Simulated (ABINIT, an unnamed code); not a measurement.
# SiC (F-43m): Bethe-Salpeter spectra with ABINIT, part 2 of 2

Aim: follow the lowest exciton of SiC (F-43m) as the mesh is refined.

ABINIT 10.8.3.22 (patched build) and the unnamed code; PBE and many-body steps on it, plane waves. Known limits of the many-body steps: not at the basis limit; bindings not settled in the k mesh.

So far. Step 9 (Dielectric constant by perturbation theory): The field response gives a mean ε∞ of 6.96, which the model screening below takes as its input. Step 11 (Empty states on the mesh, 8×8×8 mesh, 18 bands): On this mesh the gap is 1.428 eV.

## 12. Denser, shifted k mesh (8×8×8)

This step: Bethe-Salpeter equation on PBE with a scissors shift, plane waves, norm-conserving pseudopotentials.

The input, run.abi:

```
acell 3*1.0 Angstrom
rprim 
  -0.000000000000 2.179000000000 2.179000000000
  2.179000000000 -0.000000000000 2.179000000000
  2.179000000000 2.179000000000 -0.000000000000
ntypat 2
znucl 14 6
natom 2
typat 1 2
xred 
  0.000000000000 0.000000000000 0.000000000000
  0.250000000000 0.250000000000 0.250000000000
pp_dirpath "pseudos"
pseudos "Si.upf, C.upf"
ecut 37
ngkpt 8 8 8
nshiftk 1
shiftk 0.11 0.21 0.31
kptopt 3
chksymbreak 0
istwfk *1
occopt 1
irdwfk 1
optdriver 99
bs_calctype 1
mbpt_sciss 0.529 eV
bs_loband 2
nband 6
bs_exchange_term 1
bs_coulomb_term 21
bs_coupling 0
bs_algorithm 2
bs_freq_mesh 0 11 0.1 eV
zcut 0.15 eV
ecuteps 3
ecutwfn 18.5
inclvkb 2
mdf_epsinf 6.96
irdden 1
bs_haydock_niter 300
bs_haydock_tol -0.02 0
indata_prefix "in"
outdata_prefix "out"
tmpdata_prefix "tmp"
```

On the command line:

```sh
$ abinit run.abi > log
```

Numbers from this step:

```
direct gap of the transition levels : 5.134 eV
transitions in the window           : 3072
Coulomb term of one mesh cell       : 0.2675 eV
```

## 13. Empty states on the mesh, 10×10×10 mesh, 18 bands

This step: DFT, PBE, plane waves, norm-conserving pseudopotentials.

The input, run.abi:

```
acell 3*1.0 Angstrom
rprim 
  -0.000000000000 2.179000000000 2.179000000000
  2.179000000000 -0.000000000000 2.179000000000
  2.179000000000 2.179000000000 -0.000000000000
ntypat 2
znucl 14 6
natom 2
typat 1 2
xred 
  0.000000000000 0.000000000000 0.000000000000
  0.250000000000 0.250000000000 0.250000000000
pp_dirpath "pseudos"
pseudos "Si.upf, C.upf"
ecut 37
ngkpt 10 10 10
nshiftk 1
shiftk 0.11 0.21 0.31
kptopt 3
chksymbreak 0
iscf -2
irdden 1
istwfk *1
nband 18
nbdbuf 4
tolwfr 1e-09
nstep 60
prtvol 0
indata_prefix "in"
outdata_prefix "out"
tmpdata_prefix "tmp"
```

On the command line:

```sh
$ abinit run.abi > log
```

Numbers from this step:

```yaml
gap: 1.404 eV
k_of_the_valence_top: 0.011, 0.021, 0.031
k_of_the_conduction_bottom: 0.011, -0.479, -0.469
least_direct_gap: 4.586 eV
k_points_computed: 1000
lowest_point_of_the_top_converged_band_above_the_valence_top: 17.50 eV
```

On this mesh the gap is 1.404 eV.

## 14. Denser, shifted k mesh (10×10×10)

This step: Bethe-Salpeter equation on PBE with a scissors shift, plane waves, norm-conserving pseudopotentials.

Edit run.abi of step 13 so:

```diff
@@ -20,10 +20,23 @@
 chksymbreak 0
-iscf -2
+istwfk *1
+occopt 1
+irdwfk 1
+optdriver 99
+bs_calctype 1
+mbpt_sciss 0.529 eV
+bs_loband 2
+nband 6
+bs_exchange_term 1
+bs_coulomb_term 21
+bs_coupling 0
+bs_algorithm 2
+bs_freq_mesh 0 11 0.1 eV
+zcut 0.15 eV
+ecuteps 3
+ecutwfn 18.5
+inclvkb 2
+mdf_epsinf 6.96
 irdden 1
-istwfk *1
-nband 18
-nbdbuf 4
-tolwfr 1e-09
-nstep 60
-prtvol 0
+bs_haydock_niter 300
+bs_haydock_tol -0.02 0
 indata_prefix "in"
```

On the command line:

```sh
$ abinit run.abi > log
```

Numbers from this step:

```yaml
direct_gap_of_the_transition_levels: 5.115 eV
transitions_in_the_window: 6000
coulomb_term_of_one_mesh_cell: 0.2140 eV
```

## 15. Two recursion steps

Edit run.abi of step 14 so:

```diff
@@ -15,6 +15,6 @@
 ecut 37
-ngkpt 10 10 10
+ngkpt 6 6 6
 nshiftk 1
-shiftk 0.11 0.21 0.31
-kptopt 3
+shiftk 0 0 0
+kptopt 1
 chksymbreak 0
@@ -26,17 +26,15 @@
 mbpt_sciss 0.529 eV
-bs_loband 2
+bs_loband 3
 nband 6
 bs_exchange_term 1
-bs_coulomb_term 21
+bs_coulomb_term 11
 bs_coupling 0
 bs_algorithm 2
-bs_freq_mesh 0 11 0.1 eV
+bs_freq_mesh 0 8 0.05 eV
 zcut 0.15 eV
-ecuteps 3
+ecuteps 4
 ecutwfn 18.5
 inclvkb 2
-mdf_epsinf 6.96
-irdden 1
-bs_haydock_niter 300
-bs_haydock_tol -0.02 0
+irdscr 1
+bs_haydock_niter 2
 indata_prefix "in"
```

On the command line:

```sh
$ abinit run.abi > log
```

The run ended normally, though the input holds a fault or crude settings.

The fault put into this input: two recursion steps.

## 16. The runs together

| run | mesh | transitions | broadening (eV) | direct gap (eV) | lowest state (eV) | binding (eV) | mesh cell's term (eV) | tallest peak (eV) | height |
| --- | --- | --- | --- | --- | --- | --- | --- | --- | --- |
| excitons | 6×6×6 | 1296 | 0.15 | 5.082 | 4.724 | 0.357 | 0.350 | 6.60 | 34.0 |
| triplet (no exchange term) | 6×6×6 | 1296 | 0.15 | 5.082 | 4.716 | 0.366 | 0.350 | - | - |
| beyond Tamm-Dancoff | 6×6×6 | 864 | 0.15 | 5.082 | 4.720 | 0.362 | 0.350 | 6.55 | 34.4 |
| RPA with local fields (no direct term) | 6×6×6 | 1296 | 0.15 | 5.082 | - | - | - | 7.20 | 35.4 |
| model screening | 6×6×6 | 1296 | 0.15 | 5.082 | - | - | 0.357 | 6.60 | 34.6 |
| denser, shifted k mesh (8×8×8) | 8×8×8 | 3072 | 0.15 | 5.134 | - | - | 0.267 | 6.40 | 24.3 |
| denser, shifted k mesh (10×10×10) | 10×10×10 | 6000 | 0.15 | 5.115 | - | - | 0.214 | 6.60 | 27.0 |

## 17. Outcome

```yaml
excitons: lowest state 4.724 eV (not settled in the k mesh)
triplet_no_exchange_term: lowest state 4.716 eV (not settled in the k mesh)
beyond_tamm_dancoff: lowest state 4.720 eV (not settled in the k mesh)
rpa_with_local_fields_no_direct_term: tallest peak 7.2 eV
model_screening: tallest peak 6.6 eV
denser_shifted_k_mesh_8x8x8: tallest peak 6.4 eV
denser_shifted_k_mesh_10x10x10: tallest peak 6.6 eV
```

On the 6×6×6 mesh the lowest exciton lies at 4.724 eV, 0.357 eV below the direct gap; one cell of the mesh carries a screened Coulomb term of 0.35 eV, so this binding is not shown settled. The rigid shift leaves the direct gap −0.43 eV from the G0W0 value, so all exciton energies with it are off by about as much; bindings are little touched. Triplet (no exchange term), against «excitons (6×6×6)»: the lowest state moves by −0.009 eV (keys changed: bs_exchange_term and bs_freq_mesh). Triplets are dark. Beyond Tamm-Dancoff, against «excitons (6×6×6)»: the lowest state stays within 0.01 eV (keys changed: bs_loband, bs_coupling and bs_freq_mesh). RPA with local fields (no direct term), against «excitons (6×6×6)»: the tallest peak goes from 6.60 eV to 7.20 eV (keys changed: bs_coulomb_term, bs_algorithm, bs_haydock_niter and bs_haydock_tol). Model screening, against «excitons (6×6×6)»: the tallest peak stays (keys changed: bs_coulomb_term, bs_algorithm, irdscr, mdf_epsinf, irdden, bs_haydock_niter and bs_haydock_tol). Denser, shifted k mesh (8×8×8), against «model screening (6×6×6)»: the tallest peak goes from 6.60 eV to 6.40 eV (keys changed: ngkpt, shiftk, kptopt and ecuteps). Denser, shifted k mesh (10×10×10), against «denser, shifted k mesh (8×8×8)»: the tallest peak goes from 6.40 eV to 6.60 eV (keys changed: ngkpt). For «beyond Tamm-Dancoff» the program prints the energy to 0.01 eV alone, so further digits and smaller shifts mean nothing. A rigid shift treats all transitions alike. In the G0W0 table the openings from the upper filled bands to the empty bands at the same k run from +0.80 to +1.19 eV (median +0.80), where the shift is +0.53 eV, so peaks stand off by such differences. Lines within a few meV of each other can be one level split by numerical noise, or distinct levels. Screening is static and electronic alone, and only transitions inside the band window count.

[Paths, hosts, dates, memory and timing lines, banners, echoed tables and standing remarks are left out of the program output.]

[Logs are printed without paths, hosts, clocks, repeated set-up lines and the standing remarks that a program may print on its own settings, such as how far it seeks lower states.]

[Runs of the session that timed out or met a known fault of the program may be left out.]

[Hosts, paths, dates, database ids (printed as entryN), source tags and the programs' standing remarks are cut or masked in the printed files.]

[G0W0 gaps are taken among the corrected bands and points alone; a level outside them can change the order at an edge.]

[Where the unnamed code stands beside ABINIT at settings called matched, ABINIT's density can come from a denser mesh and the files from another edition; pairs whose starting gaps differed by over 0.03 eV were left out, so agreement reads better than it is.]
